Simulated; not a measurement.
# Charge state 0 of V_S (site 1) in SrAl2S4 (Cccm)

One charge state (0) of a vacancy in SrAl2S4 (Cccm), run in a cell of 56 host atoms with 1 S taken out.

Program: an electronic-structure code. Level of theory: plane-wave PAW DFT, PBEsol; relaxation and single points of a defect supercell. Results are calculated unless marked as measured.

Report form: the programs' logs are mostly left out.

## 1. Set-up

The cell holds 55 atoms: 8 Sr, 16 Al and 31 S. Cell: a = 14.695 Å, b = 11.978 Å, c = 11.937 Å, α = 75.8°, β = 52.2°, γ = 52.0°. It derives from SrAl2S4 (space group Cccm). Nearest the centre at fractional (0.324, 0.676, 0.591): Al13 at 2.25 Å, Al10 at 2.29 Å, Sr2 at 3.07 Å, Sr6 at 3.07 Å, S29 at 3.27 Å, S28 at 3.42 Å, S30 at 3.63 Å, Al12 at 3.71 Å.

The host's dielectric constants go in as inputs: (5.15, 4.65, 4.64) for the electrons alone, (9.32, 8.46, 7.92) with the ions, computed on the host (DFPT, PBEsol).

The cell's shortest repeat is 11.8 Å.

## 2. Relaxing the atoms, PBEsol

Each atom starts 0.05 Å or so off its site in a random direction: a symmetric start keeps its symmetry, and would miss off-centre moves and Jahn–Teller distortions. Forces are taken at the zone centre alone.

q0.relax/input.yaml reads:

```yaml
crystal:
  lattice:
    - [0.0, 10.36681639, 10.41477586]
    - [5.91708552, 0.0, 10.41477586]
    - [5.91708552, 10.36681639, 0.0]
  atoms:
    - { symbol: Sr, position: [0.375, 0.875, 0.125] }
    - { symbol: Sr, position: [0.375, 0.875, 0.625] }
    - { symbol: Sr, position: [0.875, 0.375, 0.125] }
    - { symbol: Sr, position: [0.875, 0.375, 0.625] }
    - { symbol: Sr, position: [0.125, 0.625, 0.375] }
    - { symbol: Sr, position: [0.125, 0.625, 0.875] }
    - { symbol: Sr, position: [0.625, 0.125, 0.375] }
    - { symbol: Sr, position: [0.625, 0.125, 0.875] }
[... 44 atom lines left out ...]
    - { symbol: S, position: [0.41743095, 0.41743095, 0.33256905] }
    - { symbol: S, position: [0.41743095, 0.41743095, 0.83256905] }
    - { symbol: S, position: [0.91743095, 0.91743095, 0.33256905] }
    - { symbol: S, position: [0.91743095, 0.91743095, 0.83256905] }
  supercell: [1, 1, 1]
  defects: [{ vacancy: 25 }]
basis:
  ecutwfc: 420
  xc_grid: 2
hamiltonian:
  xc: pbesol
kpoints:
  mp_grid: { grid: [1, 1, 1] }
scf:
  occupations: { method: fixed }
  max_iter: 100
output:
  forces: true
  charged_corrections: { epsilon: [5.15, 4.65, 4.64], static_epsilon: [9.32, 8.46, 7.92] }
relax:
  f_tol: 0.02
  max_steps: 80
  random_displacement: { amplitude: 0.05, seed: 5741 }
checkpoint:
  write: "../q0.relax.run"
  compress: false
  write_wavefunctions: true
  write_every: 100000
```

Command:

```console
dft run input.yaml --threads 4 --pin off --max-ram 6594MiB --backend cpu --events-out ev --progress --plain --runs-dir out
```

The job ended after 12 s (4 threads of AMD EPYC 9R45, shared host; peak memory 1.3 GiB).

Step by step:

```csv
step,energy less that of the first step (eV),largest force component (eV/Å)
1,0.0000,1.6906
2,-0.8534,0.5520
3,-0.9907,0.2131
4,-0.9345,0.3293
5,-1.0492,0.0338
6,-1.0504,0.0082
```

Relaxation step 4 was tried and not accepted.

The atoms that moved most (Å, from the sites as typed, ahead of the random displacement, the mean shift of all atoms taken out):

```csv
atom,dx,dy,dz,length
Al13,0.237,0.095,0.000,0.256
S46,0.119,0.071,-0.033,0.143
S52,0.119,0.071,0.032,0.143
Al10,-0.121,0.052,0.000,0.131
S28,0.032,-0.116,0.000,0.120
S29,-0.063,-0.061,0.001,0.088
Al11,0.081,0.028,0.000,0.085
S53,-0.034,-0.074,0.003,0.081
```

The largest force component ends at 0.0082 eV/Å, within the tolerance of 0.02 eV/Å. The energy fell by 1.05 eV, counted from the randomly displaced start.

The atoms nearest to the centre after the run:

```csv
atom,distance (Å)
Al13,2.014
Al10,2.183
Sr6,3.117
Sr2,3.123
S29,3.187
S28,3.538
S30,3.654
S55,3.692
S45,3.695
Al12,3.712
```

## 3. Single point on the relaxed structure

Defect states can disperse in a cell of this size, so the energy is taken again at a 2×2×2 shifted mesh, on the relaxed structure. This run also reports how far each state near the gap is spread.

The sampling is now a 2×2×2 shifted mesh.

q0.point/input.yaml reads:

```yaml
crystal:
  checkpoint: "../q0.relax.run"
  host: checkpoint
basis:
  ecutwfc: 420
  xc_grid: 2
hamiltonian:
  xc: pbesol
kpoints:
  mp_grid: { grid: [2, 2, 2], shift: [0.5, 0.5, 0.5] }
scf:
  occupations: { method: fermi_dirac, width: 0.01 }
  max_iter: 100
output:
  forces: true
  eigenvalues: true
  charged_corrections:
    epsilon: [5.15, 4.65, 4.64]
    static_epsilon: [9.32, 8.46, 7.92]
    defect_position: [0.322457, 0.677543, 0.588355]
  eigenstates: { localisation: true }
  populations: true
  band_densities: [{ bands: [v1, v1] }, { bands: [c1, c1] }]
  write_density: true
  write_potential: true
  volumetric_format: npy
checkpoint:
  read: "../q0.relax.run"
  write: "../q0.point.run"
  compress: false
  write_wavefunctions: false
  write_every: 100000
```

The job ended after 26 s (4 threads; peak memory 4.7 GiB).

Under PBEsol at a 2×2×2 shifted mesh the largest force component on this structure is 0.07 eV/Å.

States next to the filling edge at the first k-point, on the run's own zero (eigenstates.tsv). The participation number counts the atoms that a state is spread over, of 55; bands count from 0.

```csv
spin,band,energy (eV),occupation,participation,largest share on,share
both,151,4.038,2.00,29.9,S26,0.08
both,152,4.081,2.00,19.9,S26,0.11
both,153,4.122,2.00,29.7,S42,0.06
both,154,4.143,2.00,24.4,S35,0.06
both,155,4.181,2.00,21.1,S28,0.09
both,156,5.266,2.00,6.4,Al13,0.26
both,157,7.843,0.00,12.0,Al13,0.20
both,158,8.237,0.00,21.8,Al13,0.13
both,159,8.294,0.00,38.6,Sr6,0.07
both,160,8.345,0.00,46.4,Al9,0.04
both,161,8.414,0.00,46.4,Sr2,0.04
```

Under PBEsol at the first k-point of a 2×2×2 shifted mesh, the highest filled state is spread over 6 of 55 atoms, and the lowest empty one, 2.58 eV above it, is spread over 12 of 55 atoms.

Löwdin populations of the atoms near the centre, and their excess over far atoms of the same element, which can also hold differences between inequivalent host sites (the log counts sites from 0):

```csv
atom,distance from the centre (Å),electrons,excess
Al13,2.01,2.730,0.278
Al10,2.18,2.748,0.296
Sr6,3.12,8.317,-0.007
Sr2,3.12,8.317,-0.007
S29,3.19,6.588,0.018
S28,3.54,6.600,0.030
S30,3.65,6.577,0.008
S55,3.69,6.569,-0.001
```

Smooth density of the highest filled band in the ab plane at fractional z = 0.591, through the centre, with atoms of Sr and Al and S within 0.45 Å of it.

Ten even steps from '0' (0.00 Å⁻³) to '9' (0.15 Å⁻³), each cell a mean:
```
00000000000000000000000000000000000000000
00000000000000000000000000000000000000000
00000001110000000000000000000000000000000
00000001442100000000000000000000000000000
00000013786321000000000000000000000000000
00000014798532100000000000000000000000000
00000002478743110000000000000000000000000
00000000235553210000000000000000000000000
00000000012333210000000000000000000000000
00000000000122110000000000000000000000000
00000000000000100000000000000000000000000
00000000000000000000000000000000000000000
00000000000000000000000000000000000000000
00000000000000000000000000000000000000000
00000000000000000000000000000000000000000
00000000000000000000000000000000000000000
00000000000000000000000000000000000000000
00000000000000000000000000000000000000000
00000000000000000000000000000000000000000
00000000000000000000000000000000000000000
00000000000000000000000000000000000000000
00000000000000000000000000000000000000000
00000000000000000000000000000000000000000
00000000000000000000000000000000000000000
```
Columns run along a (14.7 Å), rows up along b (12.0 Å). Atoms in or near the plane, at fractional coordinates: Sr at (0.37, 0.88), Sr at (0.88, 0.37), Al at (0.13, 0.87), Al at (0.62, 0.38), Al at (0.13, 0.37), Al at (0.63, 0.87), S at (0.82, 0.18), S at (0.34, 0.16), S at (0.84, 0.66).

Smooth density of the lowest empty band in the ab plane at fractional z = 0.591, through the centre, with atoms of Sr and Al and S within 0.45 Å of it.

Ten steps, logarithmic in the rise over the least value, from '0' (0.000 Å⁻³) to '9' (0.066 Å⁻³), each cell a mean:
```
00011222211112113321110000000000000001111
00234566543211114543211110000000000001111
00246678987554212554211000000000000001111
00246668998765423322211000000000000011110
00035778999876532442000000000000000001110
00013567888765431133200000000000000001111
00001234565543221112210000000001101100111
00000011122111111111110000000000100110000
00000000123444332211100000000000011000000
00001110123455544322110001000000001000000
00000121113455555432210001100111110000000
00000011112344555443210000000112221000000
11111000001123344433210000100012343101111
11111000000011233332100000111001245412111
00111100000000112222100011111100013312311
11111110000000001111100012111210000122211
22222221100000000000000012222210000123112
44332222110100000000000000111111000001013
34443211100121100000000000000011111100002
13443210000111110000000000000001222210000
00122100000011000000000000000000133321000
11234432100011100000000000000000012321000
11356775421110011000000000000000000011000
00124666532211011111000000000000000000111
```
Columns run along a (14.7 Å), rows up along b (12.0 Å). Atoms in or near the plane, at fractional coordinates: Sr at (0.37, 0.88), Sr at (0.88, 0.37), Al at (0.13, 0.87), Al at (0.62, 0.38), Al at (0.13, 0.37), Al at (0.63, 0.87), S at (0.82, 0.18), S at (0.34, 0.16), S at (0.84, 0.66).

Valence density in the ab plane at fractional z = 0.591, through the centre, with atoms of Sr and Al and S within 0.45 Å of it. It is the smooth field of the valence electrons, not physical close to the nuclei.

Ten even steps from '0' (0.0 e/Å³) to '9' (2.6 e/Å³), each cell a mean:
```
00000111100001221000000001111000000000000
00000000000013675200000000000000000000000
00000000000002699830000000000000000000000
00000000000000279962000000000000000000000
00000000000000014552000000000111000000000
00000000000000000111000000000122210000000
00000000000000000000000000000013433100000
00000000000000000000000000000002322320000
00112100000000000000001221100001233332000
00123321000000000000001233210000023332100
00012332000000000000000123321000000111000
00001222100000000000000012221000000000000
00000111000000000000000001111000011110000
00000000000000000000000000000000014763100
00000000000000000000000000000000014899510
00000000000000000000000000000000001599941
00000000011000000000000000000111100136641
00000000012221000000000000000123321001111
00000000012443210000000000000023433210000
00000000001332331000000000000012311320000
00111100000133242100001121100000233331000
00123321000012333100000133210000012321000
00012332100000111100000123321000000010000
00001222100000000000000012221000000000000
```
Columns run along a (14.7 Å), rows up along b (12.0 Å). Atoms in or near the plane, at fractional coordinates: Sr at (0.37, 0.88), Sr at (0.88, 0.37), Al at (0.13, 0.87), Al at (0.62, 0.38), Al at (0.13, 0.37), Al at (0.63, 0.87), S at (0.82, 0.18), S at (0.34, 0.16), S at (0.84, 0.66).

## 4. A variation

The first relaxation is repeated from undisplaced atoms, with a change in its input.

q0.try2/input.yaml reads:

```yaml
crystal:
  lattice:
    - [0.0, 10.36681639, 10.41477586]
    - [5.91708552, 0.0, 10.41477586]
    - [5.91708552, 10.36681639, 0.0]
  atoms:
    - { symbol: Sr, position: [0.375, 0.875, 0.125] }
    - { symbol: Sr, position: [0.375, 0.875, 0.625] }
    - { symbol: Sr, position: [0.875, 0.375, 0.125] }
[... 3 atom lines left out ...]
    - { symbol: Sr, position: [0.625, 0.125, 0.375] }
[... 3 atom lines left out ...]
    - { symbol: Al, position: [0.61860937, 0.38139063, 0.11981373] }
[... 1 atom line left out ...]
    - { symbol: Al, position: [0.38139063, 0.61860937, 0.38018627] }
    - { symbol: Al, position: [0.38139063, 0.61860937, 0.88018627] }
    - { symbol: Al, position: [0.88139063, 0.11860937, 0.38018627] }
[... 13 atom lines left out ...]
    - { symbol: S, position: [0.17636382, 0.82363618, 0.40893285] }
    - { symbol: S, position: [0.17636382, 0.82363618, 0.90893285] }
    - { symbol: S, position: [0.67636382, 0.32363618, 0.40893285] }
[... 14 atom lines left out ...]
    - { symbol: S, position: [0.08256905, 0.08256905, 0.66743095] }
[... 7 atom lines left out ...]
    - { symbol: S, position: [0.41743095, 0.41743095, 0.83256905] }
[... 1 atom line left out ...]
    - { symbol: S, position: [0.91743095, 0.91743095, 0.83256905] }
  supercell: [1, 1, 1]
  defects: [{ vacancy: 25 }]
basis:
  ecutwfc: 420
  xc_grid: 2
hamiltonian:
  xc: pbesol
kpoints:
  mp_grid: { grid: [1, 1, 1] }
scf:
  occupations: { method: fermi_dirac, width: 0.01 }
  max_iter: 100
output:
  forces: true
  charged_corrections:
    epsilon: [5.15, 4.65, 4.64]
    static_epsilon: [9.32, 8.46, 7.92]
    defect_position: [0.322457, 0.677543, 0.588355]
relax:
  f_tol: 0.02
  max_steps: 40
  escape_saddle: false
```

The job ended after 10 s (4 threads; peak memory 1.3 GiB; 36 s of CPU time).

The change under test: symmetric start. Keys that steer the run, such as step limits, occupations and the start, can differ too, as the input shows.

The steps of the relaxation:

```csv
step,energy less that of the first step (eV),largest force component (eV/Å)
1,0.0000,1.4067
2,-0.3313,0.2510
3,-0.3407,0.1676
4,-0.3747,0.0436
5,-0.3759,0.0192
```

Forces are held to the 2 operations that the run works with; a distortion that breaks them can't arise in this run.

The atoms that moved most (Å):

```csv
atom,dx,dy,dz,length
Al13,0.231,0.090,0.000,0.248
Al10,-0.126,0.061,0.000,0.140
S46,0.115,0.067,-0.032,0.136
S52,0.115,0.067,0.032,0.136
S28,0.034,-0.112,0.000,0.117
S29,-0.064,-0.060,0.000,0.087
Al11,0.075,0.028,0.000,0.080
S53,-0.031,-0.068,0.002,0.074
```

With the change (symmetric start) the relaxation ends 0.001 eV above the first, level with it.

## 5. Summary of results

| Property | Result |
| --- | --- |
| charge | 0 |
| total moment | none, the run has no spin polarisation |
| energy gained in the first finished relaxation of this state as set up | 1.05 eV, from the randomly displaced start |
| largest displacement from the ideal sites | 0.26 Å |
| atoms nearest to the centre | Al 2.01, Al 2.18, Sr 3.12, Sr 3.12, S 3.19, S 3.54 Å |
| highest filled state at the first k-point | spread over 6 of 55 atoms |
| lowest empty state at the first k-point | 2.58 eV above it, spread over 12 of 55 atoms |

In words: At charge 0 the cell relaxes by 1.05 eV from its start (a figure that depends in part on that start) in its first finished relaxation; after the last one (PBEsol) atoms stand up to 0.26 Å from the ideal sites; at the first k-point the highest filled state is spread over 6 of 55 atoms and the lowest empty one lies 2.58 eV above it. place-levels (PBEsol) holds charge 0 at 0 μB, and puts (+1/0) at 1.35 eV and (0/−1) at 3.45 eV above the valence top, with a gap of 3.80 eV. The energy fell by 1.050 eV from the randomly displaced start; against the sites as typed, Al13 ends farthest off, by 0.26 Å, once the mean shift is taken out. With the change (symmetric start) the relaxation ends 0.001 eV above the first, level with it. What this leaves open: PBEsol makes the gap too small and tends to spread out bound carriers.

[Logs are printed without paths, hosts, clocks, repeated set-up lines and the standing remarks that a program may print on its own settings, such as how far it seeks lower states.]

[Hosts, paths, dates, database ids (printed as entryN), source tags and the programs' standing remarks are cut or masked in the printed files.]

[A defect's name tells the site on which it was built; relaxed atoms can leave that site.]

[For some hosts the program warned that the k-mesh of the response run may be too coarse for force constants and the static dielectric constant; such warnings are not shown here.]
